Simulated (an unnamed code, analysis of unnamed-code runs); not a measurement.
## Ba2ZrO4(001): segregation of V_Ba

How does the energy of V_Ba change with depth under the (001) face of Ba2ZrO4? Model: a cell of 56 host atoms with 1 Ba taken out, a symmetric slab with vacuum.

Method: plane-wave PAW DFT, PBE; a slab with vacuum, neutral defects, in the unnamed code.

Report form: the programs' logs are mostly left out.

## 1. The starting structure

The cell holds 55 atoms: 15 Ba, 8 Zr and 32 O. Its edges and angles: a = 8.407 Å, b = 8.407 Å, c = 24.000 Å, α = 90.0°, β = 90.0°, γ = 90.0°. It derives from Ba2ZrO4 (space group I4/mmm), repeated 2×2×1. Vacuum lies along c. Nearest the centre at fractional (0.735, 0.751, 0.724): O22 at 2.68 Å, O8 at 2.68 Å, O50 at 2.81 Å, O38 at 2.92 Å, O23 at 2.92 Å, O51 at 2.92 Å, O49 at 3.27 Å, O36 at 3.28 Å.

Coordinates:

```xyz
55
Lattice="8.4071 0.0000 0.0000 0.0000 8.4071 0.0000 0.0000 0.0000 24.0000" Properties=species:S:1:pos:R:3
Ba    1.9782    2.1091   17.3750
Ba    4.2088    4.0942    6.6090
Ba    4.2078    4.2417   10.6178
Ba    2.1410    2.1086   13.3625
Zr    4.2049    4.2028   15.3972
Zr    2.0984    2.1103    8.5836
O     2.4025    2.1049    6.5200
O     4.2050    4.5059   17.4616
O     4.1635    2.1090   15.6117
O     2.1033    4.2537   15.3962
O     4.2058    4.0157   13.2505
O     1.9092    2.1151   10.7308
O     2.1218    4.2119    8.5783
O     4.2079    2.0957    8.7963
Ba    2.2181    6.3116   17.3723
Ba    4.2075    8.5372    6.6078
Ba    4.2090    8.3815   10.6181
Ba    2.0773    6.3130   13.3637
Zr    4.2047    8.4222   15.3974
Zr    2.1142    6.3137    8.5839
O     1.8097    6.3168    6.5201
O     4.2099    8.1195   17.4618
O     4.2459    6.3127   15.1873
O     2.1032    8.3713   15.4016
O     4.1992    8.6096   13.2504
O     2.3026    6.3102   10.7310
O     2.0911    8.4155    8.5866
O     4.2081    6.3284    8.3681
Ba    6.4206    2.1084   17.3724
Ba    8.4106    4.3339    6.6079
Ba    8.4127    4.1777   10.6182
Ba    6.2813    2.1095   13.3639
Zr    8.4083    4.2186   15.3977
Zr    6.3177    2.1102    8.5839
O     6.0130    2.1134    6.5202
O     8.4134    3.9148   17.4613
O     8.4496    2.1090   15.1859
O     6.3068    4.1676   15.4016
O     8.4029    4.4067   13.2503
O     6.5061    2.1068   10.7310
O     6.2946    4.2120    8.5864
O     8.4115    2.1250    8.3680
Ba    8.4126    8.2976    6.6090
Ba    8.4112    8.4454   10.6178
Ba    6.3449    6.3122   13.3623
Zr    8.4084    8.4063   15.3976
Zr    6.3020    6.3139    8.5838
O     6.6061    6.3090    6.5199
O     8.4081    8.7106   17.4611
O     8.3672    6.3125   15.6124
O     6.3067    8.4574   15.3960
O     8.4093    8.2185   13.2501
O     6.1129    6.3188   10.7308
O     6.3252    8.4155    8.5783
O     8.4115    6.2991    8.7962
```

The cell's shortest repeat is 8.4 Å.

## 2. The clean slab

The slab is cut stoichiometric, symmetric and without a dipole, at the in-plane lattice of the database's bulk structure, and all its atoms relax. Miller indices refer to pymatgen's conventional standard cell, whose axes can be ordered otherwise than in the space-group symbol.

slab/input.yaml

```yaml
crystal:
  lattice:
    - [4.203543, 0.0, 0.0]
    - [0.0, 4.203543, 0.0]
    - [0.0, 0.0, 24.0]
  atoms:
    - { symbol: Ba, position: [0.5, 0.5, 0.7243454] }
    - { symbol: Ba, position: [1.0, 1.0, 0.2756546] }
    - { symbol: Ba, position: [1.0, 1.0, 0.4419154] }
    - { symbol: Ba, position: [0.5, 0.5, 0.5580846] }
    - { symbol: Zr, position: [1.0, 1.0, 0.641215] }
    - { symbol: Zr, position: [0.5, 0.5, 0.358785] }
    - { symbol: O, position: [0.5, 0.5, 0.2704517] }
    - { symbol: O, position: [1.0, 1.0, 0.7295483] }
    - { symbol: O, position: [1.0, 0.5, 0.641215] }
    - { symbol: O, position: [0.5, 1.0, 0.641215] }
    - { symbol: O, position: [1.0, 1.0, 0.5528817] }
    - { symbol: O, position: [0.5, 0.5, 0.4471183] }
    - { symbol: O, position: [0.5, 1.0, 0.358785] }
    - { symbol: O, position: [1.0, 0.5, 0.358785] }
basis:
  ecutwfc: 420
  xc_grid: 2
hamiltonian:
  xc: pbe
  pseudopotentials: { kind: paw, paw: { folder: soft_1 } }
kpoints:
  mp_grid: { grid: [4, 4, 1] }
scf:
  occupations: { method: fermi_dirac, width: 0.01 }
  max_iter: 100
relax:
  f_tol: 0.01
  max_steps: 100
  random_displacement: { amplitude: 0.03, seed: 1708 }
output:
  forces: true
  eigenvalues: true
```

Started as:

```sh
$ dft run input.yaml --threads 32 --pin off --max-ram 84787MiB --backend cuda --events-out ev --progress --plain --runs-dir out --max-vram 78GiB
```

Run time: 16 s. Hardware: 1 × NVIDIA GB200 with 32 threads of Arm Neoverse V2, shared host; peak memory 1.1 GiB; 97 s of CPU time.

The steps of the relaxation:

| step | energy less that of the first step (eV) | largest force component (eV/Å) |
| --- | --- | --- |
| 1 | 0.0000 | 0.8398 |
| 2 | 0.1354 | 1.1215 |
| 3 | -0.0308 | 0.4284 |
| 4 | -0.0553 | 0.2901 |
| 5 | -0.0663 | 0.0468 |
| 6 | -0.0669 | 0.0051 |
| 7 | -0.0669 | 0.0051 |
| 8 | -0.0642 | 0.0883 |
| 9 | -0.0671 | 0.0143 |
| 10 | -0.0662 | 0.0543 |
| 11 | -0.0670 | 0.0756 |
| 12 | -0.0673 | 0.0066 |
| 13 | -0.0669 | 0.0217 |
| 14 | -0.0674 | 0.0302 |
| 15 | -0.0669 | 0.0875 |
| 16 | -0.0675 | 0.0011 |
| 17 | -0.0675 | 0.0037 |

Relaxation steps 2, 8, 10, 11, 13, 15 were tried and not accepted.

The atoms that moved most (Å, from the sites as typed, ahead of the random displacement, the mean shift of all atoms taken out):

| atom | dx | dy | dz | length |
| --- | --- | --- | --- | --- |
| Ba2 | 0.096 | -0.001 | 0.008 | 0.096 |
| O7 | -0.094 | 0.002 | 0.021 | 0.096 |
| Ba1 | -0.094 | 0.004 | -0.008 | 0.095 |
| O8 | 0.092 | -0.004 | -0.020 | 0.095 |
| O12 | -0.032 | 0.001 | 0.019 | 0.037 |
| O11 | 0.031 | -0.002 | -0.019 | 0.037 |
| O13 | -0.016 | 0.001 | -0.022 | 0.028 |
| O9 | 0.015 | -0.001 | 0.022 | 0.027 |

The relaxed structure:

```
Ba Zr O
1.0
     4.20354    0.00000    0.00000
     0.00000    4.20354    0.00000
     0.00000    0.00000   24.00000
Ba Zr O
4 2 8
Cartesian
  2.0105 2.1132 17.3674
  4.3026 4.2105 6.6139
  4.2206 4.2114 10.6140
  2.0914 2.1099 13.3670
  4.1929 4.2116 15.4023
  2.1190 2.1098 8.5792
  2.0112 2.1115 6.5021
  4.2988 4.2073 17.4794
  4.2220 2.1088 15.4022
  2.1147 4.2096 15.3965
  4.2379 4.2098 13.2410
  2.0727 2.1107 10.7404
  2.0883 4.2120 8.5792
  4.1964 2.1104 8.5851
```

With the common shift taken out, atoms move by up to 0.10 Å from the bulk-cut sites, and by up to 0.02 Å along the normal.

On a dense mesh the slab's energy differs by under 1 meV an atom, so the sampling is kept; the layers are compared at one sampling, where most of this error should cancel, which was not tested.

## 3. Does the supercell reconstruct?

The clean supercell is relaxed from displaced atoms, since a reconstruction that only the larger cell allows would otherwise be counted to the defect.

pristine.relax/input.yaml

```yaml
crystal:
  lattice:
    - [8.407086, 0.0, 0.0]
    - [0.0, 8.407086, 0.0]
    - [0.0, 0.0, 24.0]
  atoms:
    - { symbol: Ba, position: [0.23914156, 0.25136449, 0.72364317] }
    - { symbol: Ba, position: [0.51178588, 0.50082243, 0.27558096] }
    - { symbol: Ba, position: [0.50202303, 0.50093252, 0.44225131] }
    - { symbol: Ba, position: [0.24876919, 0.25096407, 0.5569583] }
[... 46 atom lines left out ...]
    - { symbol: O, position: [1.00219293, 0.75083096, 0.64175936] }
    - { symbol: O, position: [0.75154262, 1.00071773, 0.64152017] }
    - { symbol: O, position: [1.00409101, 1.00074308, 0.55170842] }
    - { symbol: O, position: [0.74654304, 0.75106659, 0.44751713] }
    - { symbol: O, position: [0.74840025, 1.00100808, 0.35746751] }
    - { symbol: O, position: [0.99914606, 0.75102989, 0.35771442] }
basis:
  ecutwfc: 420
  xc_grid: 2
hamiltonian:
  xc: pbe
  pseudopotentials: { kind: paw, paw: { folder: soft_1 } }
kpoints:
  mp_grid: { grid: [2, 2, 1] }
scf:
  occupations: { method: fermi_dirac, width: 0.01 }
  max_iter: 100
output:
  forces: true
relax:
  f_tol: 0.015
  max_steps: 80
  random_displacement: { amplitude: 0.05, seed: 1717 }
```

The job ended after 11 s (1 × NVIDIA GB200 with 32 threads; peak memory 1.4 GiB).

Atoms end at most 0.39 Å from the small cell's positions: the larger cell lets the slab distort, and the defects are built on the new structure.

## 4. The defect, layer by layer

Each layer's defect is relaxed from random displacements, at more than one total moment, because the electrons or holes left behind may pair or not. Layer 1 is shown in full.

layer1_M0.relax/input.yaml

```yaml
crystal:
  lattice:
    - [8.407086, 0.0, 0.0]
    - [0.0, 8.407086, 0.0]
    - [0.0, 0.0, 24.0]
  atoms:
    - { symbol: Ba, position: [0.23529926, 0.2508716, 0.72395845] }
    - { symbol: Ba, position: [0.500623, 0.48698997, 0.27537451] }
    - { symbol: Ba, position: [0.50050072, 0.50453721, 0.44240744] }
    - { symbol: Ba, position: [0.25466424, 0.25080715, 0.55677057] }
    - { symbol: Zr, position: [0.5001613, 0.4999108, 0.6415499] }
    - { symbol: Zr, position: [0.24959539, 0.25100974, 0.35765104] }
    - { symbol: O, position: [0.2857731, 0.2503777, 0.27166735] }
    - { symbol: O, position: [0.50016898, 0.5359665, 0.72756778] }
[... 43 atom lines left out ...]
    - { symbol: O, position: [1.0002604, 0.97756932, 0.55208924] }
    - { symbol: O, position: [0.72711615, 0.7516097, 0.44711531] }
    - { symbol: O, position: [0.75237001, 1.00100648, 0.3574305] }
    - { symbol: O, position: [1.00052837, 0.74925834, 0.36650778] }
basis:
  ecutwfc: 420
  xc_grid: 2
hamiltonian:
  xc: pbe
  pseudopotentials: { kind: paw, paw: { folder: soft_1 } }
kpoints:
  mp_grid: { grid: [2, 2, 1] }
scf:
  occupations: { method: fermi_dirac, width: 0.01 }
  max_iter: 100
output:
  forces: true
relax:
  f_tol: 0.03
  max_steps: 90
  random_displacement: { amplitude: 0.05, seed: 1709 }
```

Wall time 15 s (1 × NVIDIA GB200 with 32 threads); peak memory 1.5 GiB; 50 s of CPU time.

Relaxation path:

| step | energy less that of the first step (eV) | largest force component (eV/Å) |
| --- | --- | --- |
| 1 | 0.0000 | 1.8200 |
| 2 | -1.2946 | 0.6964 |
| 3 | -1.6727 | 0.5779 |
| 4 | -1.8053 | 0.2004 |
| 5 | -1.8305 | 0.1098 |
| 6 | -1.8412 | 0.0289 |
| 7 | -1.8412 | 0.0289 |
| 8 | -1.8432 | 0.0352 |
| 9 | -1.8440 | 0.0241 |
| 10 | -1.8440 | 0.0241 |

The atoms that moved most (Å, from the sites as typed, ahead of the random displacement, the mean shift of all atoms taken out):

| atom | dx | dy | dz | length |
| --- | --- | --- | --- | --- |
| O8 | -0.359 | -0.331 | -0.009 | 0.488 |
| O22 | -0.361 | 0.324 | -0.010 | 0.486 |
| O50 | 0.215 | -0.003 | -0.116 | 0.245 |
| O23 | -0.164 | -0.004 | 0.141 | 0.217 |
| O9 | 0.036 | -0.003 | -0.213 | 0.216 |
| Ba1 | 0.192 | -0.002 | 0.050 | 0.198 |
| O24 | -0.001 | 0.093 | -0.165 | 0.189 |
| O10 | 0.000 | -0.099 | -0.160 | 0.188 |

The atoms nearest to the centre after the run:

| atom | distance (Å) |
| --- | --- |
| O23 | 2.933 |
| O38 | 2.942 |
| O51 | 2.948 |
| O50 | 3.045 |
| O8 | 3.164 |
| O22 | 3.168 |
| Zr5 | 3.428 |
| O36 | 3.434 |
| Zr19 | 3.435 |
| O49 | 3.438 |

All relaxations:

| layer | depth (Å) | moment (μB) | outcome | structures computed | largest displacement from the input (Å) | time |
| --- | --- | --- | --- | --- | --- | --- |
| 1 | 0.09 | 0 | converged | 10 | 0.49 | 15 s |
| 1 | 0.09 | 2 | converged | 10 | 0.50 | 38 s |
| 2 | 4.10 | 0 | converged | 8 | 0.34 | 24 s |
| 2 | 4.10 | 2 | converged | 13 | 0.35 | 41 s |

The relaxation ends 34 meV an atom lower than the displaced start, with a largest force component of 0.024 eV/Å.

## 5. Energies and states

Single points on the relaxed structures give the energies, all at one sampling, and show where the defect's states lie.

layer1_M2.point.pbe/input.yaml

```yaml
crystal:
  lattice:
    - [8.407086, 0.0, 0.0]
    - [0.0, 8.407086, 0.0]
    - [0.0, 0.0, 24.0]
  atoms:
    - { symbol: Ba, position: [0.25755518, 0.25147173, 0.72590446] }
    - { symbol: Ba, position: [0.50104205, 0.49051601, 0.27535388] }
[... 5 atom lines left out ...]
    - { symbol: O, position: [0.4566518, 0.49740213, 0.72695985] }
[... 13 atom lines left out ...]
    - { symbol: O, position: [0.4557882, 1.00515622, 0.72696007] }
    - { symbol: O, position: [0.48508356, 0.75139538, 0.63802164] }
[... 14 atom lines left out ...]
    - { symbol: O, position: [0.7504981, 0.49120158, 0.64220304] }
[... 11 atom lines left out ...]
    - { symbol: O, position: [1.02136998, 0.75143106, 0.64598193] }
    - { symbol: O, position: [0.75018273, 1.01135426, 0.64199244] }
[... 3 atom lines left out ...]
    - { symbol: O, position: [1.00049107, 0.73333387, 0.36550725] }
basis:
  ecutwfc: 420
  xc_grid: 2
hamiltonian:
  xc: pbe
  pseudopotentials: { kind: paw, paw: { folder: soft_1 } }
kpoints:
  mp_grid: { grid: [2, 2, 1] }
magnetization:
  spin_polarized: true
  initial_magnetization: 2
  spin_locking: { lock_magnetization: hard }
scf:
  occupations: { method: fermi_dirac, width: 0.01 }
  max_iter: 80
output:
  forces: true
  eigenvalues: true
  eigenstates: { localisation: true }
  populations: true
  write_density: true
  write_potential: true
  volumetric_format: npy
checkpoint:
  write: "../layer1_M2.point.pbe.run"
  compress: false
  write_wavefunctions: false
  write_every: 100000
```

Run time: 7.6 s. Hardware: 1 × NVIDIA GB200 with 32 threads; peak memory 2.8 GiB; 73 s of CPU time.

States next to the filling edge at the first k-point, on the run's own zero (eigenstates.tsv). The participation number counts the atoms that a state is spread over, of 55; bands count from 0.

| spin | band | energy (eV) | occupation | participation | largest share on | share |
| --- | --- | --- | --- | --- | --- | --- |
| down | 212 | 2.825 | 1.00 | 18.4 | O48 | 0.13 |
| down | 213 | 2.846 | 1.00 | 16.5 | O48 | 0.14 |
| down | 214 | 2.894 | 1.00 | 22.7 | O35 | 0.08 |
| down | 215 | 2.909 | 1.00 | 17.9 | O36 | 0.10 |
| down | 216 | 2.935 | 1.00 | 15.1 | O8 | 0.13 |
| down | 217 | 2.988 | 0.78 | 15.1 | O8 | 0.15 |
| down | 218 | 3.062 | 0.00 | 8.9 | O36 | 0.20 |
| down | 219 | 3.079 | 0.00 | 8.2 | O22 | 0.24 |
| down | 220 | 5.855 | 0.00 | 9.2 | Ba2 | 0.12 |
| down | 221 | 6.179 | 0.00 | 9.7 | Zr47 | 0.15 |
| down | 222 | 6.343 | 0.00 | 8.2 | Ba29 | 0.16 |
| up | 214 | 2.786 | 1.00 | 15.4 | O7 | 0.13 |
| up | 215 | 2.793 | 1.00 | 17.5 | O35 | 0.12 |
| up | 216 | 2.812 | 1.00 | 16.3 | O48 | 0.12 |
| up | 217 | 2.820 | 1.00 | 18.1 | O21 | 0.11 |
| up | 218 | 2.834 | 1.00 | 18.0 | O48 | 0.13 |
| up | 219 | 2.858 | 1.00 | 13.7 | O14 | 0.12 |
| up | 220 | 5.853 | 0.00 | 9.2 | Ba2 | 0.12 |
| up | 221 | 6.180 | 0.00 | 9.7 | Zr47 | 0.15 |
| up | 222 | 6.320 | 0.00 | 8.2 | Ba29 | 0.16 |
| up | 223 | 6.591 | 0.00 | 9.7 | Zr19 | 0.15 |
| up | 224 | 6.861 | 0.00 | 22.2 | Ba3 | 0.08 |

The largest moments in the atoms' spheres: O22 0.23, O36 0.21, O49 0.20, O8 0.19, O37 0.17, O24 0.15 μB.

Against the clean slab and Ba (bcc):

| layer | depth (Å) | total moment (μB) | formation energy (eV) | against the deepest layer (eV) |
| --- | --- | --- | --- | --- |
| 1 | 0.09 | 0 | 7.08 | -0.25 |
| 1 | 0.09 | 2 | 6.97 | -0.36 |
| 2 | 4.10 | 0 | 7.41 | 0.08 |
| 2 | 4.10 | 2 | 7.33 | 0.00 |

## 6. Outcome

```yaml
highest_less_deepest_of_the_layers_obtained_pbe: -0.36 eV
layer_of_the_lowest_energy_pbe: 1
```

In words: Under PBE V_Ba is 0.36 eV lower in layer 1 than in layer 2, 4.1 Å down, so it segregates to the surface. At 600 K the Boltzmann factor between the best layer and the deepest is about 1001 a site, entropy of vibration left out. The clean slab's gap at this sampling is 2.76 eV. Limits: neutral states alone; one site a layer, which need not be the same crystallographic site in every layer, at most four layers; one defect on one side of the slab, 8.4 Å from its images and with no dipole correction; the deepest layer of so thin a slab is not yet bulk, and the thickness was not varied; the in-plane lattice is the database's, not relaxed here; no adsorbates, no temperature.

[Logs are printed without paths, hosts, clocks, repeated set-up lines and the standing remarks that a program may print on its own settings, such as how far it seeks lower states.]

[Hosts, paths, dates, database ids (printed as entryN), source tags and the programs' standing remarks are cut or masked in the printed files.]

[Maps of the electrostatic potential energy from the unnamed code leave out the sawtooth potential of an applied field or a dipole correction, so their vacuum need not be flat.]
